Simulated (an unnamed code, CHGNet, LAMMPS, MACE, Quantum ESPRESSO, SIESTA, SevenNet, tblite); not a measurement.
**How far do other methods lie from plane waves? Li+ BF4- in dimethyl sulfoxide at 330 K (96 atoms)**

One geometry of Li+ BF4- in dimethyl sulfoxide at 330 K (96 atoms) is solved by several programs and methods. How far do their forces lie from a plane-wave PBE run?

Results are calculated, not measured.

## 1. The cell

The cell holds 96 atoms (18 C, 9 S, 9 O, 54 H, 1 B, 4 F and 1 Li), with edges of 10.47, 10.47 and 10.47 Å. Recipe: 9 dimethyl sulfoxide, 1 Li+, 1 BF4- placed at random, at 1.15 g/cm³; overlaps pushed apart, then 10 ps at 550 K with stiff harmonic cages for PF6 and BF4 with UFF radii; Joung-Cheatham ions (J. Phys. Chem. B 112, 9020 (2008)); MMFF94 bonds, angles, torsions, charges and radii (Halgren, J. Comput. Chem. 17, 490 (1996)) in harmonic and 12-6 forms; charges of ions scaled by 0.8. Snapshot after 30 ps at 330 K and fixed volume. The density is 1.15 g/cm³.

## 2. The reference input

Quantum ESPRESSO 7.5: Kohn-Sham DFT, PBE, SSSP efficiency 1.3.0 pseudopotentials, plane waves. Its input, pw.in:

```
&control
  calculation = 'scf'
  pseudo_dir = './pseudo'
  outdir = './tmp'
  disk_io = 'none'
  tprnfor = .true.
  tstress = .true.
/
&system
  ibrav = 0
  nat = 96
  ntyp = 7
  ecutwfc = 60
  ecutrho = 480
  nosym = .true.
  occupations = 'smearing'
  smearing = 'fd'
  degauss = 0.003675
/
&electrons
  conv_thr = 4.8e-07
  electron_maxstep = 100
  mixing_beta = 0.4
  mixing_mode = 'plain'
  diagonalization = 'david'
/
ATOMIC_SPECIES
C 12.011 C.upf
S 32.060 S.upf
O 15.999 O.upf
H 1.008 H.upf
B 10.810 B.upf
F 18.998 F.upf
Li 6.940 Li.upf
CELL_PARAMETERS angstrom
10.46989 0.00000 0.00000
0.00000 10.46989 0.00000
0.00000 0.00000 10.46989
ATOMIC_POSITIONS crystal
C 0.06560 0.24936 0.73910
S 0.91705 0.15904 0.77664
C 0.94559 0.19591 0.95378
O 0.81628 0.25305 0.72733
[... 90 atom lines left out ...]
F 0.37495 0.89284 0.89066
Li 0.72731 0.38408 0.83763
K_POINTS gamma
```

```console
$ OMP_NUM_THREADS=1 mpirun -np 2 pw.x -in pw.in > output.txt
```

Wall time 4.7 min (2 MPI ranks of Arm Neoverse N1, shared host); peak memory 2.9 GiB; 9.4 min of CPU time.

It converged with an r.m.s. force component of 0.78 eV/Å and a pressure of 2.5 GPa.

Its highest filled and lowest empty levels lie 3.77 eV apart on its k-points.

## 3. The other programs

- CHGNet: machine-learned potential, published weights.
- MACE: machine-learned potential, published weights.
- Quantum ESPRESSO 7.5: plane waves; labels (QE) give functional, pseudopotential set and cutoffs of waves/density.
- SIESTA 5.4.2: numerical atomic orbitals, whose automatically made sets are far from complete, with PseudoDojo norm-conserving potentials that we converted to its format (checked against plane waves on the same files for H, C, O, Si, Ge and Ca alone); labels give functional, basis size, energy shift and mesh cutoff.
- SevenNet: machine-learned potential, published weights.
- tblite 0.8.0: extended tight binding, driven from Python.

All use the same cell and atoms, and the electronic-structure runs the same k-mesh.

## 4. Side by side

Differences are against the reference: forces as r.m.s. over components, share as that over the reference's r.m.s. force, slope as the fitted ratio of a run's forces to the reference's.

| run | Δ force, r.m.s. (meV/Å) | share (%) | slope | Δ pressure (GPa) | Δ gap (eV) | cores | CPU time | memory (GiB) |
| --- | --- | --- | --- | --- | --- | --- | --- | --- |
| reference | - | - | - | - | - | 2 | 9.4 min | 2.9 |
| CHGNet r2SCAN potential | 340 | 43.4 | 0.699 | -2.08 | - | 1 | - | - |
| MACE MP-0b3 medium potential | 140 | 17.9 | 0.937 | -0.537 | - | 1 | - | - |
| QE PBE, sssp-1.3.0-efficiency, 35/280 Ry (coarse) | 16.9 | 2.16 | 1.012 | -2.62 | -0.0013 | 2 | 4.3 min | 1.4 |
| SIESTA PBE, DZ, shift 0.01 Ry, mesh 500 Ry (coarse) | 1982 | 253 | 1.657 | 8.76 | 0.206 | 1 | - | - |
| SIESTA PBE, DZP, shift 0.01 Ry, mesh 500 Ry | 699 | 89.2 | 1.340 | 2.99 | 0.0949 | 2 | - | - |
| SIESTA PBE, DZP, shift 0.02 Ry, mesh 500 Ry | 580 | 74.1 | 1.284 | 0.918 | 0.0895 | 2 | - | - |
| SIESTA PBE, SZ, shift 0.01 Ry, mesh 500 Ry (coarse) | 3059 | 390 | 2.436 | 23.7 | -1.25 | 1 | - | - |
| SIESTA PBE, TZP, shift 0.01 Ry, mesh 500 Ry | 605 | 77.2 | 1.307 | 2.52 | 0.0791 | 2 | - | - |
| SevenNet l3i5 potential | 104 | 13.2 | 0.952 | -0.473 | - | 1 | - | - |
| tblite GFN1-xTB | 259 | 33.1 | 0.918 | -2.71 | - | 1 | - | - |

Rows marked coarse were listed beforehand as settings not expected to be converged; some can still land near the reference.

CPU time is summed over cores on shared hosts, so it is rough.

## 5. Findings

Forces lie from 2.2 % (QE PBE, sssp-1.3.0-efficiency, 35/280 Ry, coarse) to 390 % (SIESTA PBE, SZ, shift 0.01 Ry, mesh 500 Ry, coarse) of the reference's r.m.s. force of 0.78 eV/Å away from it. The PBE runs in local orbitals, coarse settings apart, differ by 74 % (SIESTA PBE, DZP, shift 0.02 Ry, mesh 500 Ry) to 89 % (SIESTA PBE, DZP, shift 0.01 Ry, mesh 500 Ry); basis, grid and potentials can all enter, and differences of this size make the forces unusable. Tight binding differs by 33 % (tblite GFN1-xTB); it is another model, with fitted parameters of its own, and the xTB methods hold dispersion. Machine-learned potentials differ by 13 % (SevenNet l3i5 potential) to 43 % (CHGNet r2SCAN potential); they were trained on other programs' data, some at another functional.

Runs with settings chosen to be coarse differ by 2.2 % (QE PBE, sssp-1.3.0-efficiency, 35/280 Ry) to 390 % (SIESTA PBE, SZ, shift 0.01 Ry, mesh 500 Ry), their programs' other errors included. Pressures at PBE, coarse settings apart, lie +0.92 to +2.99 GPa from the reference's. Gaps at PBE, coarse settings apart, lie +0.08 to +0.09 eV from the reference's.

**Limits.** Periodic xTB results under one method name differ between programs and library versions. The reference's pressure holds the uncorrected Pulay stress of its 60 Ry basis, so small pressure differences may be the reference's own error. Machine-learned potentials mimic data converged in k, so the reference's own k-point error enters their differences. The network of contacts between molecules at the start is that of the classical potential that made the cell, and needn't be the one that DFT or experiment would give. The reference's PBE has no dispersion term, which matters for the binding between molecules or layers. The density was typed from a rule of thumb and may lie off the real one at this temperature. The electronic-structure runs sample only Γ, in a cell whose shortest periodic width is 10 Å. Where levels are smeared, the DFT runs use Fermi–Dirac occupations at 580 K (0.05 eV), and energies are free energies. The reference's cutoffs and mesh weren't converged further here.

[Logs are printed without paths, hosts, clocks, repeated set-up lines and the standing remarks that a program may print on its own settings, such as how far it seeks lower states.]

[Hosts, paths, dates, database ids (printed as entryN), source tags and the programs' standing remarks are cut or masked in the printed files.]

[Cells were taken only where this reference lay near another plane-wave run.]

[The MMFF94 radii named for the starting cell were scaled by 0.96; in molecules described by MMFF94, hydrogen bound to N, O or S took a small fixed 12-6 site in their place.]
